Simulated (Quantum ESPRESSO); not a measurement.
# CsBr (Pm-3m): phonons by level of theory, part 2 of 2

Wanted: the same phonon run on CsBr (Pm-3m) at several levels.

Quantum ESPRESSO 7.5; DFT LDA, scalar-relativistic, plane waves, PseudoDojo norm-conserving pseudopotentials.

So far, mean static dielectric tensor (ions relaxed, fixed cell): step 6 (zone-centre analysis) 7.09; step 11 (PBE PseudoDojo norm-conserving, cell volume +19.2 %, cutoff 50 …) 9.62.

The database entry behind the starting cell differs from later determinations by our own check (0.1 to 0.3 % short, probably kX units), so it need not match the best structure at ambient conditions.

## (15) Self-consistent run for the response, PBEsol, PseudoDojo NC

The input, scf.in:

```
&control
   calculation = 'scf'
   prefix = 'x'
   outdir = './tmp'
   pseudo_dir = './pseudo'
   tprnfor = .true.
   tstress = .true.
/
&system
   ibrav = 1
   celldm(1) = 8.01178434
   nat = 2
   ntyp = 2
   ecutwfc = 50.0
   occupations = 'fixed'
   nbnd = 10
/
&electrons
   conv_thr = 1.0d-12
   mixing_beta = 0.7
   electron_maxstep = 100
/
ATOMIC_SPECIES
 Cs    132.9055  Cs.upf
 Br     79.9040  Br.upf
ATOMIC_POSITIONS crystal
 Cs     0.000000000   0.000000000   0.000000000
 Br     0.500000000   0.500000000   0.500000000
K_POINTS automatic
 6 6 6 0 0 0
```

The run is started by

```bash
> OMP_NUM_THREADS=1 mpirun -n 4 pw.x -nk 4 -in scf.in > scf.out
```

Elapsed: 7.8 s, on 4 MPI ranks of Intel Xeon at 2.70GHz, shared host; 30 s of CPU time.

This step gave:

- pressure: -0.003000 GPa

## (16) Zone-centre response, PBEsol, PseudoDojo NC

It starts from a fresh copy of the ground state of step 15.

The input, ph.in:

```
phonons
&inputph
   prefix = 'x'
   outdir = './tmp'
   fildyn = 'g.dyn'
   tr2_ph = 1.0d-18
   epsil = .true.
/
0.000000000000 0.000000000000 0.000000000000
```

The run is started by

```bash
> OMP_NUM_THREADS=1 mpirun -n 4 ph.x -nk 4 -in ph.in > ph.out
```

It took 94 s on 4 MPI ranks.

Numbers from this step:

* miss of the charge sum rule: 0.003890 e
* largest acoustic frequency at the zone centre before the sum rule: -4.54 cm⁻¹
* highest optical zone-centre mode (no LO-TO term): 68.86 cm⁻¹
* lowest optical zone-centre mode: 68.86 cm⁻¹
* mean high-frequency dielectric constant: 3.201
* largest Born charge in size (third of the trace): 1.331 e

Born charge (rows field, columns displacement), before the sum rule (e), principal values of the symmetric part by kind of site:

```csv
atom,atoms with these values,low,middle,high,mean
Cs1,1,1.33,1.33,1.33,1.33
Br2,1,-1.33,-1.33,-1.33,-1.33
```

In full for Cs1:

```
1.33 0.00 0.00
0.00 1.33 0.00
0.00 0.00 1.33
```

The acoustic modes at Γ come out as far as 4.5 cm⁻¹ from zero, where they should vanish, a small numerical error; the Born charges miss their sum rule by 0.0039 e, which is good.

## (17) Zone-centre analysis, PBEsol, PseudoDojo NC

The input, dynmat.in:

```
&input
   fildyn = 'g.dyn'
   asr = 'simple'
   fileig = 'dynmat.eig'
   lperm = .true.
/
```

The run is started by

```bash
> dynmat.x -in dynmat.in > dynmat.out
```

Wall time 0.75 s (1 thread).

Read from the output:

```yaml
highest_optical_zone_centre_mode_no_lo_to_term: 69.07 cm⁻¹
lowest_optical_zone_centre_mode: 69.07 cm⁻¹
mean_static_dielectric_constant: 7.994
```

Unit eigenvectors of the mass-weighted matrix after the sum rule; no LO-TO term. The modes at Γ (shares of kinetic energy by element, %):

```csv
mode,frequency (cm⁻¹),symmetry,Cs %,Br %
1,0.0,acoustic,62,38
2,0.0,acoustic,62,38
3,0.0,acoustic,62,38
4,69.1,T1u,38,62
5,69.1,T1u,38,62
6,69.1,T1u,38,62
```

With PBEsol and PseudoDojo NC the highest optical mode lies at 69 cm⁻¹, -15.5 % from the first level, in a cell 7.6 % larger.

## (18) Check by a frozen phonon, PBEsol, PseudoDojo NC

The input, frozen.in:

```
&control
   calculation = 'scf'
   prefix = 'x'
   outdir = './tmp'
   pseudo_dir = './pseudo'
   tprnfor = .true.
/
&system
   ibrav = 1
   celldm(1) = 8.01178434
   nat = 2
   ntyp = 2
   ecutwfc = 50.0
   occupations = 'fixed'
   nbnd = 10
/
&electrons
   conv_thr = 1.0d-11
   mixing_beta = 0.7
   electron_maxstep = 100
/
ATOMIC_SPECIES
 Cs    132.9055  Cs.upf
 Br     79.9040  Br.upf
ATOMIC_POSITIONS crystal
 Cs     0.000000000   0.000000000  -0.002127161
 Br     0.500000000   0.500000000   0.503538025
K_POINTS automatic
 6 6 6 0 0 0
```

The run is started by

```bash
> OMP_NUM_THREADS=1 mpirun -n 4 pw.x -nk 4 -in frozen.in > frozen.out
```

Elapsed: 13 s, on 4 MPI ranks.

Numbers from this step:

- frequency from the forces: 69.1 cm⁻¹
- frequency from linear response: 69.1 cm⁻¹

The forces give 69.1 cm⁻¹ against 69.1 cm⁻¹ from linear response after the sum rule.

## (19) Modes along a direction of q (0 0 1)

The input, dynmat.in:

```
&input
   fildyn = 'g.dyn'
   asr = 'simple'
   fileig = 'dynmat.eig'
   q(1) = 0.0
   q(2) = 0.0
   q(3) = 1.0
/
```

The run is started by

```bash
> dynmat.x -in dynmat.in > dynmat.out
```

Elapsed: 0.73 s, on 1 thread.

Read from the output:

- highest mode moved by the LO-TO term: 109.2 cm⁻¹

Zone-centre frequencies as printed; negative means imaginary. Modes:

```csv
mode,frequency (cm⁻¹)
1,0
2,0
3,0
4,69.07
5,69.07
6,109.2
```

The field moves one mode, from 69 to 109 cm⁻¹; the others stay.

## (20) The ladder

Simple sum rule. Levels:

```csv
functional,potentials,ecutwfc (Ry),k mesh,volume (Å³/atom),pressure (GPa),gap (eV),optical mode 1 (cm⁻¹),optical mode 2 (cm⁻¹),optical mode 3 (cm⁻¹),mean ε∞,CPU time (s)
LDA,PseudoDojo norm-conserving,48,6x6x6,35.42,-0.01,4.531,81.71,81.71,81.71,3.392,316.1
PBE,PseudoDojo norm-conserving,50,6x6x6,42.22,0,4.259,55.14,55.14,55.14,2.94,422.3
PBEsol,PseudoDojo norm-conserving,50,6x6x6,38.1,0,4.453,69.07,69.07,69.07,3.201,404.4
```

## (21) What came out

```yaml
space_group_after_relaxation: Pm-3m
volume_per_atom: 35.4 Å³
gap_on_the_k_mesh: 4.53 eV
highest_optical_zone_centre_mode_no_lo_to_term: 81.7 cm⁻¹
highest_mode_moved_by_the_lo_to_term: 118.2 cm⁻¹
mean_high_frequency_dielectric_constant: 3.39
largest_born_charge_in_size_third_of_the_trace: 1.33 e
mean_static_dielectric_constant: 7.09
imaginary_optical_modes_at_the_zone_centre_first_level_no_q_mesh_in_this_session: none
highest_listed_optical_mode_lda_with_pseudodojo_nc: 81.71 cm⁻¹
highest_listed_optical_mode_pbe_with_pseudodojo_nc: 55.14 cm⁻¹
highest_listed_optical_mode_pbesol_with_pseudodojo_nc: 69.07 cm⁻¹
```

In words: Counted from their means, the levels span 17.6 % in volume and 38.7 % in the highest listed mode. Levels with a larger cell give a softer mode. ε∞ runs from 2.94 to 3.392 over the levels. At the LDA level the optical modes of CsBr (Pm-3m) at the zone centre (no LO-TO term) lie at 82 cm⁻¹. Along the directions run, the highest mode that the macroscopic field moves lies at 118 cm⁻¹. Lattice motion raises the mean dielectric constant from 3.392 to 7.094. The Born charge of Br is -1.335 e against a formal charge of -1, somewhat above it. The Lyddane-Sachs-Teller relation holds: (ωLO/ωTO)² is 2.09 and ε₀/ε∞ is 2.09. These are harmonic frequencies at zero temperature: anharmonic shifts and linewidths and thermal expansion are left out. Spin-orbit coupling is left out, which can matter for the heavy elements here.

[Host names and launcher messages were left out of these logs when they were recorded.]

[Logs are printed without paths, hosts, clocks, repeated set-up lines and the standing remarks that a program may print on its own settings, such as how far it seeks lower states.]

[Hosts, paths, dates, database ids (printed as entryN), source tags and the programs' standing remarks are cut or masked in the printed files.]
